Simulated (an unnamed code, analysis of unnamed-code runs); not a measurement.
## Ni adatom (hollow) on monolayer AlHO2

Question: how strongly does the Ni adatom (hollow) bind to monolayer AlHO2, in which spin state, and does it put states into the gap? Model: a cell of 96 host atoms with 1 Ni put in, with vacuum above and below.

Method: plane-wave PAW DFT, PBEsol; supercells relaxed in a periodic cell with vacuum, the primitive cell and the final single points with the Coulomb interaction cut along the normal, in the unnamed code.

## (1) The starting structure

The cell holds 97 atoms: 24 Al, 24 H, 48 O and 1 Ni. Its edges and angles: a = 11.523 Å, b = 10.976 Å, c = 42.000 Å, α = 90.0°, β = 90.0°, γ = 90.0°. It derives from AlHO2 (AlHO2 monolayer (from Cmc2_1)), repeated 4×3×1. Vacuum lies along c. Nearest the centre at fractional (0.625, 0.623, 0.604): Ni97 at 0.00 Å, H43 at 2.78 Å, H67 at 2.78 Å, O38 at 2.98 Å, O62 at 2.98 Å, H35 at 3.05 Å, H59 at 3.05 Å, O46 at 3.63 Å.

The cell's shortest repeat is 11.0 Å.

## (2) The perfect sheet

One layer is cut from the bulk crystal and relaxed, atoms and in-plane cell, with the Coulomb interaction cut along the normal so that the layer doesn't feel its images.

File cell/input.yaml:

```yaml
crystal:
  lattice:
    - [2.876, 0.0, 0.0]
    - [0.0, 3.709, 0.0]
    - [0.0, 0.0, 29.625504]
  atoms:
    - { symbol: Al, position: [0.0, 0.0, 0.4724837] }
    - { symbol: Al, position: [0.5, 0.5, 0.5275163] }
    - { symbol: H, position: [1.0, 0.3696, 0.5949436] }
    - { symbol: H, position: [0.5, 0.8696, 0.4050564] }
    - { symbol: O, position: [1.0, 0.5187, 0.4834324] }
    - { symbol: O, position: [1.0, 0.5156, 0.5694931] }
    - { symbol: O, position: [0.5, 0.0187, 0.5165676] }
    - { symbol: O, position: [0.5, 0.0156, 0.4305069] }
  periodic: [true, true, false]
basis:
  ecutwfc: 420
  xc_grid: 2
hamiltonian:
  xc: pbesol
  pseudopotentials: { kind: paw, paw: { folder: soft_1 }, xc_functional: pbe }
kpoints:
  mp_grid: { grid: [11, 9, 1] }
scf:
  occupations: { method: fermi_dirac, width: 0.02 }
  max_iter: 100
relax:
  f_tol: 0.005
  max_steps: 60
  cell: {}
output:
  forces: true
checkpoint:
  write: "../cell.run"
  compress: false
  write_wavefunctions: false
  write_every: 100000
```

Started as:

```bash
$ dft run input.yaml --threads 32 --pin off --max-ram 84787MiB --backend cuda --events-out ev --progress --plain --runs-dir out --max-vram 78GiB
```

Numbers of over 12 decimals in the logs are rounded to 6 here.

The log of the run:

```text
Warning: crystal.periodic: the lattice vector that does not repeat stood 0.000° off the slab's normal, 29.626 Å along it as the deck builds it. The run solves the slab on a vector along the normal, 35 [...]
crystal.periodic: the lattice vector that does not repeat stood 0.000° off the slab's normal, 29.626 Å along it as the deck builds it. The run solves the slab on a vector along the normal, 35.051 Å lo [...]
Engine: dft, aarch64-unknown-linux-gnu
[...]
Pseudopotential: Al, paw, valence charge 3, recommended cutoff 420 eV (normal), soft_1/Al.paw
Pseudopotential: H, paw, valence charge 1, recommended cutoff 420 eV (normal), soft_1/H.paw
Pseudopotential: O, paw, valence charge 6, recommended cutoff 420 eV (normal), soft_1/O.paw
Functional definition: PBEsol
[...]
Crystal: 8 atoms, lattice volume = 373.892 Å³
Basis set: ecut = 420 eV, 7305 PW (Γ), exchange–correlation on 40×50×480 points (8 copies of the dense FFT grid, shifted against one another)
[...]
SCF 1 converged in 8 iterations: F = -3331.761645 eV  dr2 = 8.56e-8
[...]
basis re-selected at this cell: Δ(F+E_penalty+E_count) = +1.631e-4 eV, ΔP = -0.002 N/m vs the last step (what re-selecting the basis moved, of the pressure what is left beyond the Pulay correction tha [...]
SCF converged after 6 iterations
Free energy (F): -3332.004031 eV
[...]
Fermi energy:    -3.536597 eV
--- Per-component energies (eV) ---
[...]
--- Forces (eV/Å), atoms counted from 1 ---
[...]
--- 2D stress c σ (N/m, compression-positive) ---
[...]
P = ½ c Tr σ = 0.0212 N/m
--- Band table (eV; the first three rows and the last of 30) ---
[...]
--- Relaxed structure (11 steps of the walk, 11 accepted, 2 SCFs on fresh bases) ---
[...]
```

Run time: 10 s. Hardware: 1 × NVIDIA GB200 with 32 threads of Arm Neoverse V2, shared host; peak memory 1.2 GiB; 40 s of CPU time.

The in-plane vectors went from 2.876 and 3.709 Å, as in the bulk, to 2.881 and 3.659 Å; the layer is 5.26 Å thick between its outer atoms.

## (3) Does the sheet stay flat and symmetric?

The defect-free supercell is relaxed from atoms displaced by 0.08 Å at random. A buckling or a charge-density wave of the sheet itself would otherwise be counted to the defect.

File pristine.relax/input.yaml:

```yaml
crystal:
  lattice:
    - [11.52268348, 0.0, 0.0]
    - [0.0, 10.9757279674, 0.0]
    - [0.0, 0.0, 17.0]
  atoms:
    - { symbol: Al, position: [0.0, 0.0104171115, 0.4504062817] }
    - { symbol: Al, position: [0.125, 0.1770837782, 0.5495937183] }
    - { symbol: H, position: [0.25, 0.1040089127, 0.6545776559] }
    - { symbol: H, position: [0.125, 0.2706755793, 0.3454223441] }
[... 86 atom lines left out ...]
    - { symbol: H, position: [1.0, 0.7706755793, 0.6545776559] }
    - { symbol: H, position: [0.875, 0.937342246, 0.3454223441] }
    - { symbol: O, position: [1.0, 0.8432171334, 0.4706676353] }
    - { symbol: O, position: [1.0, 0.8436568424, 0.6221170076] }
    - { symbol: O, position: [0.875, 0.6765504668, 0.5293323647] }
    - { symbol: O, position: [0.875, 0.6769901757, 0.3778829924] }
basis:
  ecutwfc: 420
  xc_grid: 2
hamiltonian:
  xc: pbesol
  pseudopotentials: { kind: paw, paw: { folder: soft_1 }, xc_functional: pbe }
kpoints:
  mp_grid: { grid: [1, 1, 1] }
scf:
  occupations: { method: fermi_dirac, width: 0.01 }
  max_iter: 100
output:
  forces: true
relax:
  f_tol: 0.015
  max_steps: 100
  random_displacement: { amplitude: 0.08, seed: 6767 }
```

The log of the run:

```text
[...]
Crystal: 96 atoms, lattice volume = 2149.987 Å³
Basis set: ecut = 420 eV, 42019 PW (Γ), exchange–correlation on 160×150×240 points (8 copies of the dense FFT grid, shifted against one another)
Bands: 288, of which v1, the nominal top of the filled ones, is band 192 counted from 1 (191 counted from 0)
[...]
k-points: 1
[...]
SCF 1 converged in 9 iterations: F = -39977.591082 eV  dr2 = 4.71e-6
[...]
relax step   1: F+E_penalty+E_count = -39977.59108169 eV  Δ(F+E_penalty+E_count) = +0.000e0 eV  max|allowed force component| = 9.874e0 eV/Å  Δτ_max = 0.0000 Å  (9 SCF iters, dr2 threshold 5.63e-6 eV,  [...]
[...]
SCF 5 converged in 4 iterations: F = -39983.956507 eV  dr2 = 5.47e-8
relax step   5: F+E_penalty+E_count = -39983.95650666 eV  Δ(F+E_penalty+E_count) = -1.487e-6 eV  max|allowed force component| = 1.300e-2 eV/Å  Δτ_max = 0.0000 Å  (4 SCF iters, accepted)
SCF converged after 4 iterations
[...]
```

Elapsed: 3.3 s, on 1 × NVIDIA GB200 with 32 threads; peak memory 1.2 GiB; 15 s of CPU time.

At the zone centre alone the symmetric supercell lies within 1 meV an atom of the primitive cell's dense mesh.

It returns to the energy of the symmetric cell, so the symmetric sheet is kept as the host.

## (4) Band edges against the vacuum level

With the interaction cut along the normal, the potential far from the sheet is the zero of energy, so band edges and defect states of different cells share one scale, as long as a cell has no dipole along the normal.

File host/input.yaml:

```yaml
crystal:
  lattice:
    - [2.88067087, 0.0, 0.0]
    - [0.0, 3.6585759891, 0.0]
    - [0.0, 0.0, 42.0]
  atoms:
    - { symbol: Al, position: [0.0, 0.0312513346, 0.4799263521] }
    - { symbol: Al, position: [0.5, 0.5312513346, 0.5200736479] }
    - { symbol: H, position: [1.0, 0.312026738, 0.5625671464] }
    - { symbol: H, position: [0.5, 0.812026738, 0.4374328536] }
    - { symbol: O, position: [1.0, 0.5296514003, 0.4881273762] }
    - { symbol: O, position: [1.0, 0.5309705271, 0.5494283126] }
    - { symbol: O, position: [0.5, 0.0296514003, 0.5118726238] }
    - { symbol: O, position: [0.5, 0.0309705271, 0.4505716874] }
  periodic: [true, true, false]
basis:
  ecutwfc: 420
  xc_grid: 2
hamiltonian:
  xc: pbesol
  pseudopotentials: { kind: paw, paw: { folder: soft_1 }, xc_functional: pbe }
kpoints:
  mp_grid: { grid: [4, 3, 1] }
  band_path: { path: [VBM, CBM], npoints: 1 }
scf:
  occupations: { method: fixed }
  max_iter: 100
output:
  forces: true
  eigenvalues: true
  write_potential: true
  volumetric_format: npy
```

The log of the run:

```text
[...]
Crystal: 8 atoms, lattice volume = 442.644 Å³
Basis set: ecut = 420 eV, 8597 PW (Γ), exchange–correlation on 40×50×576 points (8 copies of the dense FFT grid, shifted against one another)
Bands: 24, of which v1, the nominal top of the filled ones, is band 16 counted from 1 (15 counted from 0)
[...]
k-points: 6 of 12 (time reversal used)
[...]
SCF iter   8: F=—  HF=-3331.996592 eV  |F-HF|=—  |Δ(HF+E_count)|=   3.17e-7  Δρ=9.12e-6  dr2=2.44e-7  ethr=2.45e-8  ⟨swp⟩=2.2  Hψ=217  notcnv=0  defer=36
SCF iter   9: F=-3331.996592 eV  HF=-3331.996592 eV  |F-HF|=4.60e-9  |Δ(HF+E_count)|=   1.62e-7  Δρ=1.18e-6  dr2=3.59e-9  ethr=3.13e-10  ⟨swp⟩=31.2  Hψ=2272  notcnv=0
SCF 1 converged in 9 iterations: F = -3331.996592 eV  dr2 = 3.59e-9
[...]
WARN: The output density's exchange-correlation potential varies sharply where the density is thin. Do not read a vacuum level from v_tot or v_xc, or from such a field of the output density. On a cell [...]
SCF converged after 9 iterations
Free energy (F): -3331.996592 eV
[...]
Fermi energy:    -5.711669 eV
[...]
--- Forces (eV/Å), atoms counted from 1 ---
[...]
--- Band table (eV; the first three rows and the last of 6) ---
[...]
```

Wall time 2.7 s (1 × NVIDIA GB200 with 32 threads); peak memory 1.4 GiB.

The band edges were searched for over the zone, on the density of this mesh. The valence top lies 5.71 eV and the conduction bottom 1.36 eV below the vacuum level: a gap of 4.35 eV.

(Continued in part 2 of 2.)

[Logs are printed without paths, hosts, clocks, repeated set-up lines and the standing remarks that a program may print on its own settings, such as how far it seeks lower states.]

[Hosts, paths, dates, database ids (printed as entryN), source tags and the programs' standing remarks are cut or masked in the printed files.]

[Maps of the electrostatic potential energy from the unnamed code leave out the sawtooth potential of an applied field or a dipole correction, so their vacuum need not be flat.]
